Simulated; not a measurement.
# The (100) face of NaBi (slab Na2Bi3): surface electronic structure, part 2 of 3

Wanted: the bands by layer, the work function or ionisation potential, and valence spectra of the (100) face of NaBi (slab Na2Bi3).

DFT, PBEsol, plane-wave PAW, default files, scalar-relativistic (the session's first sound run).

So far, work function, upper face (eV): step 2 (relaxing the atoms) 4.47.

## (3) Bands by layer (continued)

A(k,E), total over k along the path and E. Zero: Fermi level.

Ten even steps from '_' (0.01 eV⁻¹) to '@' (3.30 eV⁻¹), each cell a mean:
```
..::++==::--**++****++++==++**##****--==--::......__::::__..
____::++++--++**==--::::....::--****--..__::::__..--::______
--::....==####++----**====------==++::______--====::____..--
----==....==**====++--..________..::==______..........::==--
##++--====++--====::______________--::..__::======++##****##
--++##==**##++::....______________..====----::::--==--++==--
==----##@@##========::____________..++%%----==--::::==::::==
..::==**##%%##++======--::------========##----====--..----..
____::****====++**####**++::::....::==##++**--::::::==::____
--::==------====--::::--::==========::++####**##%%%%++------
==####==::__....::--::::==::::::..::====##@@%%##**++========
----==**--..________::::..============++##++==------------==
==----..::----........==++====++========::--::----==========
..::::______..----------==++==--====::____..==--::::........
==::______________________..::::..__________..::::----======
__________________________________________________________..
____________________________________________________________
____________________________________________________________
____________________________________________________________
____________________________________________________________
____________________________________________________________
____________________________________________________________
```
Columns: k along the path (Å⁻¹) from 0 to 3.14; rows upwards: E (eV) from -7.7 to 3.18.

A(k,E), top over k along the path and E. Zero: Fermi level.

Ten even steps from '_' (0.00 eV⁻¹) to '@' (1.40 eV⁻¹), each cell a mean:
```
__..----..--++++======::::======**++::--....__....__....____
____..----::++++==::....__..::::==++--____..______....______
::..__..::++**==::::==------::::--==..______........____..::
::----....--++------::____________::--________....__..::--::
##++::----++::::::..______________..::..__::======++******%%
--++%%++++**--....________________..==--==--::::--==--++++--
::::::##@@**--------..____________..==%%--------::::==::..::
__..::==##%%##**++====--------======--==**::--======......__
____..====----++**##%%**++::::......--++++**--::....::..____
::::----::..::::::..::==::----------::==##**++++++++--::::::
--++**::..______......::==::......::====++##**++====--------
------==::__________......====++++==--------==--------------
==--..__..::::..__....::------==----::::....::----==========
......______..::::::::::::--::::::::..______::..............
::..________________________....______________........::::::
____________________________________________________________
____________________________________________________________
____________________________________________________________
____________________________________________________________
____________________________________________________________
____________________________________________________________
____________________________________________________________
```
Columns: k along the path (Å⁻¹) from 0 to 3.14; rows upwards: E (eV) from -7.7 to 3.18.

A(k,E), middle over k along the path and E. Zero: Fermi level.

Values in eV⁻¹, 12 rows by 16 columns, each cell a mean:
```
0.19 0.67 0.32 0.39 0.62 0.61 0.56 0.54 0.70 0.54 0.29 0.47 0.10 0.29 0.42 0.10
0.34 0.24 0.63 0.84 0.40 0.64 0.32 0.30 0.39 0.33 0.05 0.18 0.59 0.42 0.11 0.32
0.15 0.27 0.45 0.55 0.58 0.20 0.04 0.03 0.04 0.29 0.15 0.08 0.14 0.23 0.34 0.16
0.51 0.33 0.41 0.49 0.34 0.23 0.04 0.03 0.03 0.28 0.30 0.29 0.31 0.23 0.14 0.48
0.12 0.54 0.78 0.28 0.18 0.22 0.30 0.12 0.11 0.25 0.56 0.29 0.17 0.28 0.53 0.15
0.52 0.44 0.40 0.45 0.54 0.36 0.13 0.26 0.28 0.20 0.49 0.91 1.07 0.93 0.54 0.46
0.21 0.50 0.35 0.20 0.11 0.33 0.47 0.29 0.34 0.46 0.77 0.60 0.18 0.19 0.22 0.26
0.44 0.24 0.05 0.19 0.30 0.30 0.49 0.68 0.63 0.51 0.13 0.26 0.54 0.53 0.46 0.37
0.17 0.02 0.01 0.02 0.02 0.02 0.03 0.06 0.07 0.04 0.02 0.03 0.06 0.09 0.15 0.25
0.02 0.01 0.01 0.01 0.01 0.01 0.01 0.01 0.02 0.01 0.01 0.01 0.02 0.02 0.02 0.02
0.01 0.01 0.00 0.00 0.01 0.01 0.01 0.01 0.01 0.01 0.01 0.01 0.01 0.01 0.01 0.01
0.01 0.00 0.00 0.00 0.00 0.00 0.00 0.00 0.00 0.00 0.00 0.00 0.01 0.01 0.01 0.01
```
Columns: k along the path (Å⁻¹) from 0 to 3.14; rows upwards: E (eV) from -7.7 to 3.18.

Peaks of A(k,E) at the labelled points: for each region the eleven nearest the zero at most, each over 6 % of that point's highest, and the highest may be left out; weight and spread sum the levels within three half widths or 0.3 eV, so near peaks share levels. Peaks of the spectral function, the first 40 of 89 rows:

```
point  weight on  E (eV)  A (1/eV)  weight near the peak  rms spread of levels (eV)
    X      total   -4.06     2.201                     1                          0
    X      total   -3.06     2.296                     1                          0
    X      total   -2.32     2.381                     1                          0
    X      total   -1.74      2.33                     1                          0
    X      total   -0.06     2.292                     1                          0
    X      total    0.86     3.488                     2                      0.078
    X      total    1.78     2.298                     1                          0
    X        top   -4.06      0.46                 0.201                          0
    X        top   -3.06     1.089                 0.489                          0
    X        top   -2.32     0.811                 0.337                          0
    X        top   -1.74     0.747                 0.318                          0
    X        top   -0.06     0.536                 0.218                          0
    X        top    0.86     1.642                 0.958                      0.078
    X        top    1.78     0.751                  0.32                          0
    X     middle   -4.06     1.281                 0.598                          0
    X     middle   -2.32     0.759                 0.326                          0
    X     middle   -1.74     0.833                 0.363                          0
    X     middle   -0.06      1.22                 0.563                          0
    X     middle    0.78     0.221                 0.084                      0.069
    X     middle    1.78     0.796                  0.36                          0
    Γ      total    -3.4     2.163                     1                          0
    Γ      total   -1.72     2.301                     1                          0
    Γ      total   -0.96     2.787                     2                      0.138
    Γ      total   -0.72     2.796                     2                      0.138
    Γ      total    0.02     2.347                     1                          0
    Γ      total     1.1     2.362                     1                          0
    Γ      total     1.7     2.372                     1                          0
    Γ      total    2.66      2.47                     1                          0
    Γ      total    3.12     2.643                     2                      0.195
    Γ        top    -3.4     0.693                  0.32                          0
    Γ        top   -1.72     0.505                 0.202                          0
    Γ        top   -0.96     1.275                 0.953                      0.138
    Γ        top   -0.72     1.321                 0.953                      0.138
    Γ        top    0.02     0.805                 0.338                          0
    Γ        top     1.1     0.509                 0.198                          0
    Γ        top     1.7     0.844                 0.364                          0
    Γ        top    2.66     0.999                 0.428                          0
    Γ        top    3.12     0.635                 0.565                      0.188
    Γ     middle    -3.4     0.775                 0.358                          0
    Γ     middle   -1.72      1.29                 0.596                          0
```

The DOS has structure finer than the step of the table below, so its rows give means over 2 eV, whole bins alone (the curve runs from -25.9 to 5.38 eV). Peaks (eV: height): total -23.9: 43.0, -22.3: 71.9; Bi 6p -1.7: 4.16, -0.7: 3.77, -0.2: 3.26, 0.5: 2.97; Bi 6s -11.6: 1.45, -10.8: 2.45, -10.2: 2.65, -9.5: 2.39; Na 3s -2.3: 0.264, 2.6: 0.559, 3.9: 1.12, 4.8: 0.637; Na 3p* 4.8: 3.80.

* holds the states left over by the projection beside any projected weight of its own. The DOS by E, zero at the Fermi level; means over each step; values in states/eV/cell:

```
E (eV)  total    Bi 6p    Bi 6s    Na 3s   Na 3p*    Bi 5d    Na 2p
   -24   6.00  0.00772   6.9e-4  0.00146        0  0.00617     5.98
   -22   15.0  0.00486  0.00177  0.00135  0.00193     15.0  0.00345
   -20      0        0        0        0        0        0        0
   -18      0        0        0        0        0        0        0
   -16      0        0        0        0        0        0        0
   -14      0        0        0        0        0        0        0
   -12  0.610   0.0350    0.502   0.0708  0.00105   4.4e-4        0
   -10   2.14    0.140     1.95   0.0499  0.00321  0.00144        0
    -8  0.250  0.00689    0.243   1.0e-5   3.1e-4        0        0
    -6      0        0        0        0        0        0        0
    -4  0.759    0.661   0.0204   0.0703  0.00614   4.1e-4        0
    -2   3.03     2.72   0.0808    0.177   0.0438  0.00189        0
     0   2.99     2.79   0.0877   0.0375   0.0709  0.00188        0
     2   1.71     1.21   0.0646    0.285    0.150   9.6e-4        0
     4   3.80     1.07   0.0330    0.752     1.94   9.0e-4        0
```

Simulated valence spectra by photon energy, shown to 13 eV, since a deeper line would dwarf them at some energies; the 100 % can be that line's tail at the edge; this run's widths, added to any smearing of the DOS itself: Gaussian 0.35 eV, Lorentzian 0.05 eV plus 0.08 an eV of depth. Table of intensity by binding energy, zero at the Fermi level; values in % of the maximum within 13 eV:

```
binding energy (eV)  21.2 eV  100 eV  1486.7 eV  8047.8 eV  9251.7 eV
               -1.0     1.43    14.6       6.53       3.59       3.39
               -0.5     2.96    16.5       8.21       5.18       4.98
                0.0     47.1    54.6       49.4       47.8       47.7
                0.5     92.9    94.0       92.7       92.5       92.5
                1.0     91.3    92.2       92.6       92.2       92.2
                1.5     81.7    84.8       84.1       83.0       82.9
                2.0     80.4    84.3       83.5       82.0       81.9
                2.5     71.2    78.4       76.1       74.0       73.9
                3.0     56.8    66.8       63.0       60.5       60.3
                3.5     34.9    49.3       42.3       38.8       38.6
                4.0     13.8    32.8       22.1       17.7       17.4
                4.5     4.02    26.1       13.2       8.28       7.97
                5.0     2.00    25.8       11.9       6.67       6.35
                5.5     1.41    26.8       12.1       6.58       6.25
                6.0     1.19    28.2       12.8       6.99       6.65
                6.5     1.16    30.0       13.9       7.81       7.48
                7.0     1.30    32.3       15.5       9.22       8.90
                7.5     1.70    35.2       18.2       11.8       11.5
                8.0     2.82    39.7       23.7       17.7       17.7
                8.5     6.15    48.8       38.2       34.2       34.7
                9.0     10.9    60.9       57.4       56.3       57.6
                9.5     15.7    73.4       76.2       77.6       79.7
               10.0     18.5    82.9       89.3       92.0       94.5
               10.5     17.3    85.3       88.0       89.0       91.3
               11.0     11.7    82.0       75.0       72.1       73.6
               11.5        -    78.3       61.1       54.1       54.8
               12.0        -    75.6       47.7       36.5       36.5
               12.5        -    75.9       38.6       23.7       23.1
```

Maxima picked by a test of local sharpness, so broad peaks and shoulders can be missing; peaks within 0.45 eV of a curve's cut are left out. Valence peaks, by row:

```
photon energy (eV)  binding energy (eV)  height (% of the maximum within 13 eV)  main shell  its share (%)
              21.2                 10.1                                   18.69       Bi 6s          81.12
              21.2                 1.75                                   91.87       Bi 6p          98.66
              21.2                 0.75                                     100       Bi 6p          98.78
               100                 22.4                                    6003       Bi 5d          83.74
               100                 10.4                                   85.39       Bi 6s          37.96
               100                 1.75                                   93.52       Bi 6p           75.4
               100                 0.75                                     100       Bi 6p          79.66
              1487                22.35                                    2982       Bi 5d          98.81
              1487                 10.2                                   90.78       Bi 6s          75.45
              1487                 1.75                                      94       Bi 6p          87.47
              1487                 0.75                                     100       Bi 6p          88.49
              8048                22.35                                    1193       Bi 5d          99.83
              8048                10.15                                   93.24       Bi 6s          88.47
              8048                 1.75                                   93.04       Bi 6p          92.02
              8048                 0.75                                     100       Bi 6p          91.83
              9252                22.35                                    1065       Bi 5d          99.84
              9252                10.15                                   95.78       Bi 6s           89.6
              9252                 1.75                                   92.96       Bi 6p          92.17
              9252                 0.75                                     100       Bi 6p          91.89
```

The planar mean, electrostatic potential oscillates, so the rows of the table below give means over windows of 1.17 Å about each position, cut where the curve ends. Its maxima inside the range that stand out by 2 % of the span (Å: eV): 7.6: -2.92, 8.8: -0.480, 11.0: -0.480, 12.2: -2.92. Its minima: 6.8: -10.5, 8.1: -3.84, 10.0: -10.6, 11.7: -3.84, 13.1: -10.5.

From the Fermi level. Table of planar mean, electrostatic potential by z; means over each step:

```
z (Å)  planar mean, electrostatic potential (eV)
 0.58                                       4.49
 1.75                                       4.49
 2.92                                       4.48
 4.09                                       4.42
 5.26                                       3.09
 6.43                                      -7.04
 7.60                                      -4.47
 8.77                                      -2.07
 9.95                                      -8.54
11.11                                      -1.98
12.29                                      -4.86
13.45                                      -6.36
14.62                                       3.34
15.79                                       4.43
16.96                                       4.49
18.13                                       4.49
19.30                                       4.49
```

Sums over each group's atoms; left-over states aren't shared out by site. Site centres, by row:

```
       group  element  shell  occupied states  centre of occupied part (eV)  centre up to the window's top (eV)
     layer 1       Bi     6s            1.902                        -9.746                              -9.215
     layer 1       Bi     6p            3.405                        -1.794                             -0.2317
     layer 1       Bi     5d            9.998                        -22.27                              -22.26
     layer 2       Na     3s           0.3963                        -5.156                               1.365
     layer 2       Na     2p            5.988                        -23.94                              -23.94
     layer 3       Bi     6s            1.883                        -9.889                              -9.289
     layer 3       Bi     6p            3.536                        -2.548                             -0.6485
     layer 3       Bi     5d            9.997                        -22.47                              -22.47
other layers       Na     3s           0.3963                        -5.156                               1.365
other layers       Na     2p            5.988                        -23.94                              -23.94
other layers       Bi     6s            1.902                        -9.746                              -9.215
other layers       Bi     6p            3.405                        -1.794                             -0.2317
other layers       Bi     5d            9.998                        -22.27                              -22.26
```

Window up to 5.4 eV. Shell moments, by row:

```
element  shell  occupied states an atom  centre of occupied part (eV)  rms width of occupied part (eV)  centre up to the window's top (eV)  rms width up to the window's top (eV)
     Bi     6s                    1.895                        -9.793                            2.116                               -9.24                                  3.253
     Bi     6p                    3.449                        -2.052                            2.165                             -0.3695                                  2.784
     Bi     5d                    9.998                        -22.34                           0.3746                              -22.33                                  0.502
     Na     3s                   0.3963                        -5.156                            4.416                               1.365                                  4.507
     Na     2p                    5.988                        -23.94                           0.1137                              -23.94                                 0.1137
     Na    3p*                  0.09637                         -2.19                            3.567                               4.292                                  1.554
```

The broadened DOS, unweighted empty DOS by E, zero at the Fermi level; read off at these points:

```
E (eV)  broadened DOS, unweighted empty DOS (states/eV/cell)
 -0.93                                                2.1e-5
 -0.72                                                9.2e-4
 -0.53                                                0.0180
 -0.33                                                 0.161
 -0.12                                                 0.700
 -0.03                                                  1.15
  0.07                                                  1.65
  0.28                                                  2.50
  0.47                                                  2.83
  0.68                                                  2.56
  0.88                                                  1.87
  1.07                                                  1.28
  1.27                                                  1.10
  1.48                                                  1.16
  1.68                                                  1.34
  1.88                                                  1.77
  1.98                                                  2.08
  2.17                                                  2.59
  2.27                                                  2.63
  2.38                                                  2.51
  2.58                                                  2.05
  2.77                                                  1.88
  2.98                                                  2.32
  3.17                                                  2.98
  3.38                                                  3.34
  3.58                                                  3.57
  3.77                                                  3.83
  3.98                                                  3.87
  4.17                                                  3.70
  4.38                                                  3.73
  4.58                                                  4.12
  4.78                                                  4.45
```

Recipe: projected DOS times atomic cross section and asymmetry factor (unpolarised light, 54.7° from the beam), occupied states only, Fermi edge at 20 K, a Lorentzian width of 0.05 eV growing by 0.08 eV per eV of binding energy, and a resolution of 0.35 eV. Each atom is damped by exp[−depth/(λ cos θ)], θ = 45° from the normal, λ from the universal curve. Curves are cut 10 eV under the photon energy, above any shell that the free atom's threshold puts out of reach, or at the lower edge of the window: 11.2 eV at 21.2 eV, 25.9 eV at 100 eV, 25.9 eV at 1486.7 eV, 25.9 eV at 8047.8 eV and 25.9 eV at 9251.7 eV. A star in tables and legends marks shells that hold the states left over by the projection (0.3 % of the filled ones), a stand-in for orbitals that the files don't project on. Matrix elements of the solid and inelastic losses aren't modelled, nor non-dipole terms, which matter above 3 keV.

Cost of the run (SCF, states at listed k-points, fields at the nuclei and DOS, PBEsol, Na2Bi3, 5 atoms, k-mesh 12×8×1, cutoff 420 eV): 13 s of wall time on 4 threads of Intel Xeon at 2.60GHz (Ice Lake), shared host.

(Continued in part 3 of 3.)

[Logs are printed without paths, hosts, clocks, repeated set-up lines and the standing remarks that a program may print on its own settings, such as how far it seeks lower states.]

[Hosts, paths, dates, database ids (printed as entryN), source tags and the programs' standing remarks are cut or masked in the printed files.]

[Maps of the electrostatic potential energy from the program leave out the sawtooth potential of an applied field or a dipole correction, so their vacuum need not be flat; work functions include it.]
